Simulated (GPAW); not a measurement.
# Cl K ELNES/XANES of KClO3 (R3m) from DFT, part 2 of 2

How does the Cl K edge of KClO3 (R3m) move when the bonds are compressed or stretched?

GPAW 26.7.0; X-ray absorption from dipole matrix elements to empty bands, plane-wave PAW LDA.

So far. Step 8 (Spectrum with FCH, Cl atom 2): Against the first run the r.m.s. difference is 13 %. The highest intensity below 16 eV goes from 0.2 eV (11.63) to 0.2 eV (10.48).

**10. Spectrum with FCH, Cl atom 2**

Changed against the first core-hole run: volume scale from 1 to 1.03.

xas.py

```python
import numpy as np
from ase import Atoms
from ase.parallel import parprint, paropen
from gpaw import GPAW, PW, FermiDirac, Mixer, MixerDif, setup_paths
from gpaw.test import gen
setup_paths.insert(0, '.')
gen('Cl', name='fch1s', xcname='LDA', corehole=(1, 0, 1), write_xml=True)
from gpaw.mpi import world
world.barrier()

atoms = Atoms('K2Cl2O6',
    cell=[[-5.88168368, 0, 0],
     [2.94084184, -5.09368748, 0],
     [2.94084184, -1.69789583, 6.12990781]],
    scaled_positions=[[0.4907315, 0.5092685, 0.4721945],
     [0.9907315, 0.0092685, 0.9721945],
     [0.244568, 0.755432, 0.733704],
     [0.744568, 0.255432, 0.233704],
     [0.4144305, 0.0016785, 0.8271825],
     [0.9144305, 0.5016785, 0.3271825],
     [0.4144305, 0.5855695, 0.8271825],
     [0.9144305, 0.0855695, 0.3271825],
     [0.9983215, 0.5855695, 0.8271825],
     [0.4983215, 0.0855695, 0.3271825]],
    pbc=True)
atoms.calc = calc = GPAW(legacy_gpaw=True, mode=PW(500), xc='LDA', setups={2: 'fch1s'},
    kpts={'size': (4, 4, 4), 'gamma': True}, occupations=FermiDirac(0.02),
    charge=0, mixer=Mixer(0.1, 5, 50), maxiter=150,
    convergence={'density': 0.0001}, txt='scf.txt')
energy = atoms.get_potential_energy() + calc.get_reference_energy()
ef = calc.get_fermi_level()
out = dict(energy=energy, fermi=ef, forces=atoms.get_forces().tolist())
parprint(f'all-electron energy {energy:.4f} eV, Fermi level {ef:.4f} eV')
ev = np.array([[calc.get_eigenvalues(k, s) for k in range(len(calc.get_ibz_k_points()))] for s in range(calc.get_number_of_spins())])
out['homo'], out['lumo'], out['counts'] = ev[ev < ef].max(), ev[ev > ef].min(), sorted(set((ev < ef).sum((0, 2)).tolist()))
out['filled'] = (ev[:, 0] < ef).sum(1).tolist()

from ase.units import Ha
from gpaw.xas import dipole_matrix_elements
nb = int(calc.get_number_of_electrons() / 2) + 112
top, nb = nb, nb + 8 + nb // 12
nscf = calc.fixed_density(kpts={'size': (5, 5, 5), 'gamma': True}, nbands=nb,
    convergence={'bands': top, 'eigenstates': 1e-5}, maxiter=60, txt='nscf.txt')
cell = atoms.cell.array
ops = [cell.T @ U.T @ np.linalg.inv(cell.T) for U in nscf.wfs.kd.symmetry.op_scc]
filled = [34]  # bands filled in the ground state, by spin
E = np.arange(-6, 34, 0.1)
fwhm = np.interp(E, [4, 25], [0.9, 3.5])
Y, X, zero, highest = 0, 0, 1e9, 1e9
for spin in range(nscf.get_number_of_spins()):
    wfs = nscf.wfs
    A = dipole_matrix_elements(wfs.setups[2])
    eps = np.zeros((wfs.kd.nibzkpts, nb))
    d = np.zeros((3, A.shape[1], wfs.kd.nibzkpts, nb), complex)
    for kpt in wfs.kpt_u:
        if kpt.s == spin and 2 in kpt.P_ani:
            eps[kpt.k] = kpt.eps_n * Ha
            d[:, :, kpt.k] = (kpt.weight * wfs.nspins / 2) ** 0.5 * np.inner(A, kpt.P_ani[2])
    world.sum(eps)
    world.sum(d)
    T = np.einsum('amkn,bmkn->abkn', d, d.conj()).real
    T = sum(np.einsum('ai,ijkn,bj->abkn', R, T, R) for R in ops) / len(ops)
    empty = np.ones_like(eps, bool) & (np.arange(nb) >= filled[spin])
    zero, highest = min(zero, eps[empty].min()), min(highest, eps[:, top - 1].min())
    lines = [(eps, T, empty)] if spin == 0 else lines + [(eps, T, empty)]
for eps, T, empty in lines:
    f = np.einsum('aakn->akn', T).reshape(3, -1)
    x = eps.ravel() - zero
    w = np.interp(x, E, fwhm) / 2.35482
    g = np.exp(-0.5 * ((E[:, None] - x) / w) ** 2) / (w * (2 * np.pi) ** 0.5)
    Y = Y + (f * empty.ravel()) @ g.T
    X = X + (f * ~empty.ravel()) @ g.T
out.update(E=E.round(2).tolist(), xas=Y.tolist(), xes=X.tolist(), zero=zero, valid=highest - zero, nk=len(eps), nb=nb)
for i in range(0, len(E), 10):
    parprint(f'{E[i]:7.2f}', *(f'{v:10.3e}' for v in Y[:, i]))
import json
with paropen('out.json', 'w') as f:
    json.dump(out, f)
```

Command:

```bash
$ OMP_NUM_THREADS=1 mpirun -n 2 gpaw python xas.py
```

Elapsed: 16 min, on 2 MPI ranks of Arm Neoverse N1, shared host; peak memory 0.7 GiB.

| E (eV) | first run | this run |
| --- | --- | --- |
| -2.0 | 0.00 | 0.00 |
| -1.0 | 0.17 | 0.18 |
| 0.0 | 10.76 | 11.26 |
| 1.0 | 3.53 | 3.19 |
| 2.0 | 0.04 | 0.01 |
| 3.0 | 0.05 | 0.04 |
| 4.0 | 0.29 | 0.28 |
| 5.0 | 0.15 | 0.14 |
| 6.0 | 0.27 | 0.25 |
| 7.0 | 0.48 | 0.49 |
| 8.0 | 0.41 | 0.44 |
| 9.0 | 0.29 | 0.30 |
| 10.0 | 0.52 | 0.52 |
| 11.0 | 1.01 | 1.03 |
| 12.0 | 1.56 | 1.58 |
| 13.0 | 1.38 | 1.39 |
| 14.0 | 1.01 | 0.99 |
| 15.0 | 0.71 | 0.69 |
| 16.0 | 0.59 | 0.58 |
| 17.0 | 0.61 | 0.62 |
| 18.0 | 0.66 | 0.65 |
| 19.0 | 0.62 | 0.59 |
| 20.0 | 0.50 | 0.47 |
| 21.0 | 0.41 | 0.39 |
| 22.0 | 0.36 | 0.36 |
| 23.0 | 0.36 | 0.36 |
| 24.0 | 0.37 | 0.37 |
| 25.0 | 0.38 | 0.39 |
| 26.0 | 0.41 | 0.42 |
| 27.0 | 0.44 | 0.45 |
| 28.0 | 0.45 | 0.46 |
| 29.0 | 0.45 | 0.47 |
| 30.0 | 0.45 | 0.47 |
| 31.0 | 0.46 | 0.48 |
| 32.0 | 0.48 | 0.51 |

Against the first run the r.m.s. difference is 6 %. The highest intensity below 16 eV goes from 0.2 eV (11.63) to 0.2 eV (12.29).

The photon energy of the zero moves by -0.22 eV.

**11. The volumes side by side**

| volume | nearest distance (Å) | shift of the zero (eV) | maximum 1 (eV above own zero) | maximum 2 (eV above own zero) |
| --- | --- | --- | --- | --- |
| 0.91 | 1.463 | +0.64 | 0.2 | 12.2 |
| 0.94 | 1.479 | +0.42 | 0.2 | 12.2 |
| 1 | 1.510 | +0.00 | 0.2 | 12.2 |
| 1.03 | 1.525 | -0.22 | 0.2 | 12.2 |

The curves, each shifted by its zero's change so that they share one photon-energy axis, counted from the zero at V × 1:

| E (eV) | V × 0.91 | V × 0.94 | V × 1 | V × 1.03 |
| --- | --- | --- | --- | --- |
| -2.0 | 0.00 | 0.00 | 0.00 | 0.00 |
| -1.0 | 0.00 | 0.00 | 0.17 | 0.78 |
| 0.0 | 1.30 | 3.59 | 10.76 | 12.22 |
| 1.0 | 9.05 | 7.01 | 3.53 | 1.56 |
| 2.0 | 2.66 | 1.36 | 0.04 | 0.00 |
| 3.0 | 0.07 | 0.01 | 0.05 | 0.10 |
| 4.0 | 0.17 | 0.25 | 0.29 | 0.24 |
| 5.0 | 0.28 | 0.22 | 0.15 | 0.13 |
| 6.0 | 0.21 | 0.22 | 0.27 | 0.32 |
| 7.0 | 0.40 | 0.42 | 0.48 | 0.51 |
| 8.0 | 0.46 | 0.45 | 0.41 | 0.38 |
| 9.0 | 0.27 | 0.26 | 0.29 | 0.32 |
| 10.0 | 0.36 | 0.41 | 0.52 | 0.60 |
| 11.0 | 0.61 | 0.71 | 1.01 | 1.18 |
| 12.0 | 1.18 | 1.34 | 1.56 | 1.59 |
| 13.0 | 1.51 | 1.49 | 1.38 | 1.30 |
| 14.0 | 1.25 | 1.18 | 1.01 | 0.91 |
| 15.0 | 0.97 | 0.88 | 0.71 | 0.65 |
| 16.0 | 0.74 | 0.67 | 0.59 | 0.58 |
| 17.0 | 0.62 | 0.60 | 0.61 | 0.63 |
| 18.0 | 0.62 | 0.63 | 0.66 | 0.64 |
| 19.0 | 0.67 | 0.67 | 0.62 | 0.56 |
| 20.0 | 0.67 | 0.63 | 0.50 | 0.45 |
| 21.0 | 0.59 | 0.51 | 0.41 | 0.38 |
| 22.0 | 0.47 | 0.41 | 0.36 | 0.36 |
| 23.0 | 0.39 | 0.37 | 0.36 | 0.36 |
| 24.0 | 0.36 | 0.35 | 0.37 | 0.38 |
| 25.0 | 0.36 | 0.36 | 0.38 | 0.40 |
| 26.0 | 0.36 | 0.37 | 0.41 | 0.43 |
| 27.0 | 0.38 | 0.40 | 0.44 | 0.45 |
| 28.0 | 0.40 | 0.42 | 0.45 | 0.47 |
| 29.0 | 0.42 | 0.43 | 0.45 | 0.47 |
| 30.0 | 0.43 | 0.43 | 0.45 | 0.47 |
| 31.0 | 0.42 | 0.42 | 0.46 | 0.49 |
| 32.0 | 0.41 | 0.42 | 0.48 | 0.52 |

**12. What came out**

| Item | Value |
| --- | --- |
| absorber and edge | Cl K, atom 2 of the ground-state input (counted from 1) |
| surroundings | 3 O at 1.51 Å (pyramidal, site symmetry 3m) |
| highest intensity below 16 eV | 0.2 eV above the zero, height 11.63 |
| photon energy of the zero, with the added terms | 2815.1 eV (raw 2832.9 eV; LDA puts this hole about 10 eV below PBE, itself good to a few eV) |

What this shows: From V × 0.91 to V × 1.03 the nearest distance grows by 0.062 Å and the zero moves by -0.86 eV. Above their own zero, the maxima move from 0.2 to 0.2 eV and from 12.2 to 12.2 eV. The Cl K edge of atom 2, with 3 O at 1.51 Å (pyramidal, site symmetry 3m), has its highest intensity of the first 16 eV at 0.2 eV above the zero, near 2815 eV in photon energy (LDA puts this hole about 10 eV below PBE, itself good to a few eV), 11.6 times the mean level of the first 20 eV (Gaussian full width 0.9 eV up to 4 eV, rising linearly to 3.5 eV at 25 eV). At the Cl K edge of atom 2 polarisation matters most near 0.0 eV, where the curves differ by 13.5 on this scale. The holes are only 5.8 Å apart, so the shape is probably not converged with cell size; no larger cell was run here. The mesh is coarse (0.26 Å⁻¹ between points), so small maxima may be mesh ripples. Lifetime broadening is put in by hand, and intensities beyond about 20 eV depend on it and on the partial waves; weight that the partial waves miss at high energy is lost. The structure is a computed Materials Project entry and may be a hypothetical form.

[Logs are printed without paths, hosts, clocks, repeated set-up lines and the standing remarks that a program may print on its own settings, such as how far it seeks lower states.]

[Hosts, paths, dates, database ids (printed as entryN), source tags and the programs' standing remarks are cut or masked in the printed files.]

[Lists of maxima count a maximum above −3 eV only where it reaches 4 % of the highest in the window and stands out from its surroundings by 2 % of it (1.5 % where it reaches 55 %); shoulders and weaker maxima are passed over, and of the rest the first, up to two pre-edge ones and the few strongest are named.]
